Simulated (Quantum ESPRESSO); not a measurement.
# Grüneisen parameters and expansion of CaF2 (Fm-3m), part 5 of 8

Wanted: mode Grüneisen parameters of CaF2 and a free-energy fit over volumes.

Experimental results on record:
- heat capacity C_P per formula unit 68.7 J/mol/K near room temperature (given in “High-Throughput Prediction of Finite-Temperature Properties using the Quasi-Harmonic Approximation”, 2016, arXiv:1603.06924)

Quantum ESPRESSO 7.5; DFT LDA, scalar-relativistic, plane waves, GBRV ultrasoft pseudopotentials.

So far. Step 4 (Ground state at this cell): On a basis chosen for the relaxed cell the pressure is -0.009 GPa, small enough for phonons. Step 5 (Zone-centre response): The Born charges sum to zero within 0.0011 e; the rest is removed before use. Acoustic frequencies in this log differ from zero by the error of the sum rule, which ph.x does not impose.

## 6. Forces on a displaced cell

One atom (for the harmonic constants) or a pair of atoms (for the cubic ones) is moved by a few hundredths of an ångström; the forces on all atoms give a column of force constants. The threshold is tight because the forces are small.

System of this step: CaF2. The structure is orthorhombic, space group Imm2 (No. 44). Conventional cell: a = 7.532 Å, b = 10.652 Å, c = 7.532 Å, α = 90.00°, β = 90.00°, γ = 90.00°. Ca has 8 F at 2.29 to 2.32 Å nearest. Ca has 8 F at 2.31 Å nearest. Nearest to Ca lie 8 F at 2.31 Å. Nearest to F lie 4 Ca at 2.29 to 2.31 Å. Farther neighbours and most contacts between anions are not listed.

disp-00001.in

```
&control
   calculation = 'scf'
   prefix = 'x'
   outdir = './tmp'
   pseudo_dir = './pseudo'
   tprnfor = .true.
   disk_io = 'none'
/
&system
   ibrav = 0
   nat = 24
   ntyp = 2
   ecutwfc = 45.0
   ecutrho = 270.0
   occupations = 'fixed'
   nbnd = 98
/
&electrons
   conv_thr = 1.0d-11
   mixing_beta = 0.7
   electron_maxstep = 100
/
ATOMIC_SPECIES
 Ca     40.0780  Ca.upf
 F      18.9984  F.upf
CELL_PARAMETERS angstrom
     0.000000000    5.326060700    5.326060700
     5.326060700    0.000000000    5.326060700
     5.326060700    5.326060700    0.000000000
ATOMIC_POSITIONS crystal
 Ca     0.002655271   0.000000000   0.000000000
 Ca     0.500000000   0.000000000   0.000000000
 Ca     0.000000000   0.500000000   0.000000000
 Ca     0.500000000   0.500000000   0.000000000
 Ca     0.000000000   0.000000000   0.500000000
 Ca     0.500000000   0.000000000   0.500000000
 Ca     0.000000000   0.500000000   0.500000000
 Ca     0.500000000   0.500000000   0.500000000
 F      0.125000000   0.125000000   0.125000000
 F      0.625000000   0.125000000   0.125000000
 F      0.125000000   0.625000000   0.125000000
 F      0.625000000   0.625000000   0.125000000
 F      0.125000000   0.125000000   0.625000000
 F      0.625000000   0.125000000   0.625000000
 F      0.125000000   0.625000000   0.625000000
 F      0.625000000   0.625000000   0.625000000
 F      0.375000000   0.375000000   0.375000000
 F      0.875000000   0.375000000   0.375000000
 F      0.375000000   0.875000000   0.375000000
 F      0.875000000   0.875000000   0.375000000
 F      0.375000000   0.375000000   0.875000000
 F      0.875000000   0.375000000   0.875000000
 F      0.375000000   0.875000000   0.875000000
 F      0.875000000   0.875000000   0.875000000
K_POINTS automatic
 3 3 3 0 0 0
```

Command:

```sh
$ OMP_NUM_THREADS=1 mpirun -n 4 pw.x -nk 4 -in disp-00001.in > disp-00001.out
```

The program printed:

```text
[banner, memory and clock lines left out]
Program PWSCF v.7.5

     Message from routine setup:
     using ibrav=0 with symmetry is DISCOURAGED, use correct ibrav instead

     G-vector sticks info

     bravais-lattice index     =            0
     lattice parameter (alat)  =      14.2338  a.u.
     unit-cell volume          =    2039.1301 (a.u.)^3
     number of atoms/cell      =           24
     number of atomic types    =            2
     number of electrons       =       192.00
     number of Kohn-Sham states=           98
     kinetic-energy cutoff     =      45.0000  Ry
     charge density cutoff     =     270.0000  Ry
     scf convergence threshold =      1.0E-11
     mixing beta               =       0.7000
     number of iterations used =            8  plain     mixing
     Exchange-correlation=  SLA  PZ   NOGX NOGC
                           (   1   1   0   0   0   0   0)

     celldm(1)=  14.233771  celldm(2)=   0.000000  celldm(3)=   0.000000
     celldm(4)=   0.000000  celldm(5)=   0.000000  celldm(6)=   0.000000

     crystal axes: (cart. coord. in units of alat)
               a(1) = (   0.000000   0.707107   0.707107 )
               a(2) = (   0.707107   0.000000   0.707107 )
               a(3) = (   0.707107   0.707107   0.000000 )

     reciprocal axes: (cart. coord. in units 2 pi/alat)
               b(1) = ( -0.707107  0.707107  0.707107 )
               b(2) = (  0.707107 -0.707107  0.707107 )
               b(3) = (  0.707107  0.707107 -0.707107 )

     PseudoPot. # 1 for Ca read from file:
     ./pseudo/Ca.upf
     Pseudo is Ultrasoft + core correction, Zval = 10.0
     Using radial grid of  845 points,  6 beta functions with:
                l(1) =   0
                l(2) =   0
                l(3) =   1
                l(4) =   1
                l(5) =   2
                l(6) =   2
     Q(r) pseudized with  8 coefficients,  rinner =    1.500   1.500   1.500
                                                       1.500   1.500

     PseudoPot. # 2 for F  read from file:
     ./pseudo/F.upf
     Pseudo is Ultrasoft, Zval =  7.0
     Using radial grid of  799 points,  4 beta functions with:
                l(1) =   0
                l(2) =   0
                l(3) =   1
                l(4) =   1
     Q(r) pseudized with  8 coefficients,  rinner =    0.950   0.950   0.950

     atomic species   valence    mass     pseudopotential
     Ca               10.00    40.07800     Ca( 1.00)
     F                 7.00    18.99840     F ( 1.00)

      4 Sym. Ops. (no inversion) found

   Cartesian axes

     site n.     atom                  positions (alat units)
         1        Ca     tau(   1) = (   0.0000000   0.0018776   0.0018776  )
         2        Ca     tau(   2) = (   0.0000000   0.3535534   0.3535534  )
         3        Ca     tau(   3) = (   0.3535534   0.0000000   0.3535534  )
         4        Ca     tau(   4) = (   0.3535534   0.3535534   0.7071068  )
         5        Ca     tau(   5) = (   0.3535534   0.3535534   0.0000000  )
         6        Ca     tau(   6) = (   0.3535534   0.7071068   0.3535534  )
         7        Ca     tau(   7) = (   0.7071068   0.3535534   0.3535534  )
         8        Ca     tau(   8) = (   0.7071068   0.7071068   0.7071068  )
         9        F      tau(   9) = (   0.1767767   0.1767767   0.1767767  )
        10        F      tau(  10) = (   0.1767767   0.5303301   0.5303301  )
        11        F      tau(  11) = (   0.5303301   0.1767767   0.5303301  )
        12        F      tau(  12) = (   0.5303301   0.5303301   0.8838835  )
        13        F      tau(  13) = (   0.5303301   0.5303301   0.1767767  )
        14        F      tau(  14) = (   0.5303301   0.8838835   0.5303301  )
        15        F      tau(  15) = (   0.8838835   0.5303301   0.5303301  )
        16        F      tau(  16) = (   0.8838835   0.8838835   0.8838835  )
        17        F      tau(  17) = (   0.5303301   0.5303301   0.5303301  )
        18        F      tau(  18) = (   0.5303301   0.8838835   0.8838835  )
        19        F      tau(  19) = (   0.8838835   0.5303301   0.8838835  )
        20        F      tau(  20) = (   0.8838835   0.8838835   1.2374369  )
        21        F      tau(  21) = (   0.8838835   0.8838835   0.5303301  )
        22        F      tau(  22) = (   0.8838835   1.2374369   0.8838835  )
        23        F      tau(  23) = (   1.2374369   0.8838835   0.8838835  )
        24        F      tau(  24) = (   1.2374369   1.2374369   1.2374369  )

     number of k points=     8
                       cart. coord. in units 2pi/alat
        k(    1) = (   0.0000000   0.0000000   0.0000000), wk =   0.0740741
        k(    2) = (   0.2357023   0.2357023  -0.2357023), wk =   0.2962963
        k(    3) = (   0.4714045   0.0000000  -0.0000000), wk =   0.1481481
        k(    4) = (  -0.0000000  -0.4714045   0.4714045), wk =   0.1481481
        k(    5) = (   0.2357023   0.2357023   0.2357023), wk =   0.2962963
        k(    6) = (  -0.0000000   0.4714045   0.0000000), wk =   0.2962963
        k(    7) = (  -0.4714045  -0.0000000  -0.4714045), wk =   0.5925926
        k(    8) = (   0.0000000   0.4714045   0.4714045), wk =   0.1481481

     Dense  grid:   153133 G-vectors     FFT dimensions: (  75,  75,  75)

     Smooth grid:    83227 G-vectors     FFT dimensions: (  64,  64,  64)

     Check: negative core charge=   -0.000002

     Initial potential from superposition of free atoms

     starting charge     191.9622, renormalised to     192.0000
     Starting wfcs are  144 randomized atomic wfcs

     per-process dynamical memory:   163.4 Mb

     Self-consistent Calculation

     iteration #  1     ecut=    45.00 Ry     beta= 0.70
     Davidson diagonalization with overlap
     ethr =  1.00E-02,  avg # of iterations =  2.0

     total energy              =   -1379.68535784 Ry
     estimated scf accuracy    <       2.39769483 Ry

     iteration #  2     ecut=    45.00 Ry     beta= 0.70
     Davidson diagonalization with overlap
     ethr =  1.25E-03,  avg # of iterations =  3.0

     total energy              =   -1380.28167055 Ry
     estimated scf accuracy    <       2.45019505 Ry

     iteration #  3     ecut=    45.00 Ry     beta= 0.70
     Davidson diagonalization with overlap
     ethr =  1.25E-03,  avg # of iterations =  2.0

     total energy              =   -1380.74365365 Ry
     estimated scf accuracy    <       0.01203043 Ry

     iteration #  4     ecut=    45.00 Ry     beta= 0.70
     Davidson diagonalization with overlap
     ethr =  6.27E-06,  avg # of iterations =  6.2

     total energy              =   -1380.75341407 Ry
     estimated scf accuracy    <       0.01948951 Ry

     iteration #  5     ecut=    45.00 Ry     beta= 0.70
     Davidson diagonalization with overlap
     ethr =  6.27E-06,  avg # of iterations =  2.0

     total energy              =   -1380.75441547 Ry
     estimated scf accuracy    <       0.00223906 Ry

     iteration #  6     ecut=    45.00 Ry     beta= 0.70
     Davidson diagonalization with overlap
     ethr =  1.17E-06,  avg # of iterations =  2.4

     total energy              =   -1380.75481040 Ry
     estimated scf accuracy    <       0.00008454 Ry

     iteration #  7     ecut=    45.00 Ry     beta= 0.70
     Davidson diagonalization with overlap
     ethr =  4.40E-08,  avg # of iterations =  4.0

     total energy              =   -1380.75483988 Ry
     estimated scf accuracy    <       0.00000359 Ry

     iteration #  8     ecut=    45.00 Ry     beta= 0.70
     Davidson diagonalization with overlap
     ethr =  1.87E-09,  avg # of iterations =  3.9

     total energy              =   -1380.75484209 Ry
     estimated scf accuracy    <       0.00000072 Ry

     iteration #  9     ecut=    45.00 Ry     beta= 0.70
     Davidson diagonalization with overlap
     ethr =  3.76E-10,  avg # of iterations =  1.9

     total energy              =   -1380.75484172 Ry
     estimated scf accuracy    <       0.00000044 Ry

     iteration # 10     ecut=    45.00 Ry     beta= 0.70
     Davidson diagonalization with overlap
     ethr =  2.30E-10,  avg # of iterations =  2.0

     total energy              =   -1380.75484168 Ry
     estimated scf accuracy    <       0.00000013 Ry

     iteration # 11     ecut=    45.00 Ry     beta= 0.70
     Davidson diagonalization with overlap
     ethr =  7.03E-11,  avg # of iterations =  2.0

     total energy              =   -1380.75484170 Ry
     estimated scf accuracy    <          3.5E-09 Ry

     iteration # 12     ecut=    45.00 Ry     beta= 0.70
     Davidson diagonalization with overlap
     ethr =  1.81E-12,  avg # of iterations =  3.5

     total energy              =   -1380.75484170 Ry
     estimated scf accuracy    <          3.8E-11 Ry

     iteration # 13     ecut=    45.00 Ry     beta= 0.70
     Davidson diagonalization with overlap
     ethr =  1.00E-13,  avg # of iterations =  2.6

     total energy              =   -1380.75484170 Ry
     estimated scf accuracy    <          5.1E-11 Ry

     iteration # 14     ecut=    45.00 Ry     beta= 0.70
     Davidson diagonalization with overlap
     ethr =  1.00E-13,  avg # of iterations =  1.0

     total energy              =   -1380.75484170 Ry
     estimated scf accuracy    <          1.4E-11 Ry

     iteration # 15     ecut=    45.00 Ry     beta= 0.70
     Davidson diagonalization with overlap
     ethr =  1.00E-13,  avg # of iterations =  1.0

     End of self-consistent calculation

          k = 0.0000 0.0000 0.0000 ( 10417 PWs)   bands (ev):

   -31.4639 -31.4083 -31.4083 -31.4083 -31.4081 -31.3899 -31.3899 -31.3898
   -16.4848 -16.4840 -16.4831 -16.2379 -16.2370 -16.2352 -16.2351 -16.0347
   -15.6318 -15.6318 -15.6315 -15.6307 -15.4871 -15.4870 -15.4866 -15.0965
   -12.8032 -12.8032 -12.8032 -12.8031 -12.8030 -12.8030 -12.7086 -12.7086
   -12.7086 -12.7086 -12.7086 -12.7084 -12.7084 -12.7084 -12.6461 -12.6461
   -12.6460 -12.0151 -12.0151 -12.0150 -12.0149 -11.7860 -11.7859 -11.7859
     0.6353   0.6353   0.6355   1.2852   1.2852   1.2854   1.9140   1.9165
     1.9178   1.9179   1.9199   1.9210   1.9527   1.9537   1.9537   1.9544
     1.9557   1.9565   1.9571   1.9603   2.2838   2.2852   2.2857   2.2859
     2.3347   2.3347   2.3354   2.3363   2.8036   2.8038   2.8038   2.8039
     2.8039   2.8040   2.8041   2.8043   3.2827   3.2841   3.2842   3.2845
     3.2848   3.2848   3.4331   3.4333   3.4341   3.7051   3.7052   3.7058
    11.0604  11.7759

          k = 0.2357 0.2357-0.2357 ( 10399 PWs)   bands (ev):

   -31.4501 -31.4222 -31.4038 -31.4037 -31.4035 -31.3946 -31.3946 -31.3943
   -16.3688 -16.3670 -16.3659 -16.2330 -16.2125 -16.2116 -16.2085 -16.1213
   -15.7283 -15.7263 -15.7248 -15.6242 -15.6218 -15.6203 -15.4573 -15.1907
   -12.7798 -12.7797 -12.7797 -12.7325 -12.7324 -12.7324 -12.6932 -12.6932
[...]
11.7640  12.0113

          k = 0.4714 0.0000-0.0000 ( 10382 PWs)   bands (ev):

[...]
12.0265  12.0320

          k =-0.0000-0.4714 0.4714 ( 10395 PWs)   bands (ev):

[...]
12.2048  12.2614

          k = 0.2357 0.2357 0.2357 ( 10399 PWs)   bands (ev):

[...]
11.7640  12.0124

          k =-0.0000 0.4714 0.0000 ( 10382 PWs)   bands (ev):

[...]
12.0281  12.0320

          k =-0.4714-0.0000-0.4714 ( 10395 PWs)   bands (ev):

[...]
12.2069  12.2613

          k = 0.0000 0.4714 0.4714 ( 10395 PWs)   bands (ev):

[...]
-12.6504 -12.6504 -12.6186 -12.5197 -12.5195 -12.3840 -12.3554 -12.3313
   -12.3312 -12.2123 -12.2121 -12.1748 -12.1747 -12.1426 -12.1220 -12.1218
     1.1461   1.3666   1.3669   1.4021   1.4066   1.4125   1.4317   1.4326
     1.5463   1.5471   1.5998   1.6001   1.6151   1.6153   1.7417   1.7739
     1.9781   1.9788   2.0310   2.0574   2.0609   2.1808   2.3903   2.3988
     2.4135   2.4237   2.5310   2.6100   2.6107   2.7369   2.8980   2.9029
     2.9197   3.0138   3.0153   3.1315   3.2726   3.2741   3.3003   3.3036
     3.3341   3.3359   3.3793   3.3796   3.4259   3.4336   3.4734   3.5287
    12.2097  12.2600

     highest occupied, lowest unoccupied level (ev):     3.7058   11.0604

!    total energy              =   -1380.75484170 Ry
     estimated scf accuracy    <          4.4E-13 Ry

     The total energy is the sum of the following terms:
     one-electron contribution =    -508.69913434 Ry
     hartree contribution      =     355.38119129 Ry
     xc contribution           =    -242.51332115 Ry
     ewald contribution        =    -984.92357751 Ry

     convergence has been achieved in  15 iterations

     Forces acting on atoms (cartesian axes, Ry/au):

     atom    1 type  1   force =    -0.00000000   -0.00497828   -0.00497828
     atom    2 type  1   force =     0.00000000    0.00164017    0.00164017
     atom    3 type  1   force =     0.00088785   -0.00057991    0.00075218
     atom    4 type  1   force =    -0.00088785    0.00075218   -0.00057991
     atom    5 type  1   force =     0.00088785    0.00075218   -0.00057991
     atom    6 type  1   force =    -0.00088785   -0.00057991    0.00075218
     atom    7 type  1   force =    -0.00000000   -0.00013557   -0.00013557
     atom    8 type  1   force =    -0.00000000    0.00005897    0.00005897
     atom    9 type  2   force =     0.00032469    0.00066316    0.00066316
     atom   10 type  2   force =    -0.00022650    0.00056362    0.00056362
     atom   11 type  2   force =     0.00000103    0.00033523    0.00034141
     atom   12 type  2   force =     0.00000221   -0.00018597   -0.00018267
     atom   13 type  2   force =     0.00000103    0.00034141    0.00033523
     atom   14 type  2   force =     0.00000221   -0.00018267   -0.00018597
     atom   15 type  2   force =    -0.00018340    0.00000129    0.00000129
     atom   16 type  2   force =     0.00018554   -0.00000098   -0.00000098
     atom   17 type  2   force =     0.00018340    0.00000129    0.00000129
     atom   18 type  2   force =    -0.00018554   -0.00000098   -0.00000098
     atom   19 type  2   force =    -0.00000221   -0.00018597   -0.00018267
     atom   20 type  2   force =    -0.00000103    0.00033523    0.00034141
     atom   21 type  2   force =    -0.00000221   -0.00018267   -0.00018597
     atom   22 type  2   force =    -0.00000103    0.00034141    0.00033523
     atom   23 type  2   force =    -0.00032469    0.00066316    0.00066316
     atom   24 type  2   force =     0.00022650    0.00056362    0.00056362

     Total force =     0.008150     Total SCF correction =     0.000000
     Message from routine punch:
     Nothing written, as per user request (disk_io='none')
```

Run time: 2.5 min. Hardware: 4 MPI ranks of Intel Xeon at 2.70GHz, shared host; 10 min of CPU time.

Numbers from this step:

```yaml
gap_on_the_k_mesh: 7.355 eV
```

Force by atom:

```csv
atom,x (eV/Å),y (eV/Å),z (eV/Å),size
Ca1,0.000,-0.128,-0.128,0.181
Ca2,0.000,0.042,0.042,0.060
Ca3,0.023,-0.015,0.019,0.033
Ca4,-0.023,0.019,-0.015,0.033
Ca5,0.023,0.019,-0.015,0.033
Ca6,-0.023,-0.015,0.019,0.033
Ca7,0.000,-0.003,-0.003,0.005
Ca8,0.000,0.002,0.002,0.002
F9,0.008,0.017,0.017,0.026
F10,-0.006,0.014,0.014,0.021
F11,0.000,0.009,0.009,0.012
F12,0.000,-0.005,-0.005,0.007
F13,0.000,0.009,0.009,0.012
F14,0.000,-0.005,-0.005,0.007
F15,-0.005,0.000,0.000,0.005
F16,0.005,0.000,0.000,0.005
F17,0.005,0.000,0.000,0.005
F18,-0.005,0.000,0.000,0.005
F19,0.000,-0.005,-0.005,0.007
F20,0.000,0.009,0.009,0.012
F21,0.000,-0.005,-0.005,0.007
F22,0.000,0.009,0.009,0.012
F23,-0.008,0.017,0.017,0.026
F24,0.006,0.014,0.014,0.021
```

At this level the gap is 7.35 eV on the k-mesh of the self-consistent run, which can miss the band edges.

## 7. Forces on a displaced cell

One atom (for the harmonic constants) or a pair of atoms (for the cubic ones) is moved by a few hundredths of an ångström; the forces on all atoms give a column of force constants. The threshold is tight because the forces are small.

disp-00002.in, as its differences from disp-00001.in of step 6:

```diff
@@ -30,3 +30,3 @@
 ATOMIC_POSITIONS crystal
- Ca     0.002655271   0.000000000   0.000000000
+ Ca     0.000000000   0.000000000   0.000000000
  Ca     0.500000000   0.000000000   0.000000000
@@ -38,3 +38,3 @@
  Ca     0.500000000   0.500000000   0.500000000
- F      0.125000000   0.125000000   0.125000000
+ F      0.127655271   0.125000000   0.125000000
  F      0.625000000   0.125000000   0.125000000
```

Command:

```sh
$ OMP_NUM_THREADS=1 mpirun -n 4 pw.x -nk 4 -in disp-00002.in > disp-00002.out
```

The program printed:

```text
[banner, memory and clock lines left out]
Program PWSCF v.7.5

     Message from routine setup:
     using ibrav=0 with symmetry is DISCOURAGED, use correct ibrav instead

     G-vector sticks info

     bravais-lattice index     =            0
     lattice parameter (alat)  =      14.2338  a.u.
     unit-cell volume          =    2039.1301 (a.u.)^3
     number of atoms/cell      =           24
     number of atomic types    =            2
     number of electrons       =       192.00
[...]
atom    1 type  1   force =     0.00022399    0.00056677    0.00056677
     atom    2 type  1   force =    -0.00032696    0.00065958    0.00065958
     atom    3 type  1   force =     0.00000064    0.00033722    0.00033933
[...]
atom   23 type  2   force =     0.00000605   -0.00019293   -0.00019293
     atom   24 type  2   force =    -0.00000705    0.00032574    0.00032574

     Total force =     0.005291     Total SCF correction =     0.000000
     Message from routine punch:
     Nothing written, as per user request (disk_io='none')
[key lines of the parts left out:]
!    total energy              =   -1380.75488758 Ry
convergence has been achieved in  15 iterations
```

Wall time 3.7 min (4 MPI ranks).

(Part 5 of 8 ends here.)

[Logs are printed without paths, hosts, clocks, repeated set-up lines and the standing remarks that a program may print on its own settings, such as how far it seeks lower states.]

[Hosts, paths, dates, database ids (printed as entryN), source tags and the programs' standing remarks are cut or masked in the printed files.]

[A step with changed settings may run another functional than the one named; its input shows which.]

[Of the runs on displaced cells, only some may be shown.]
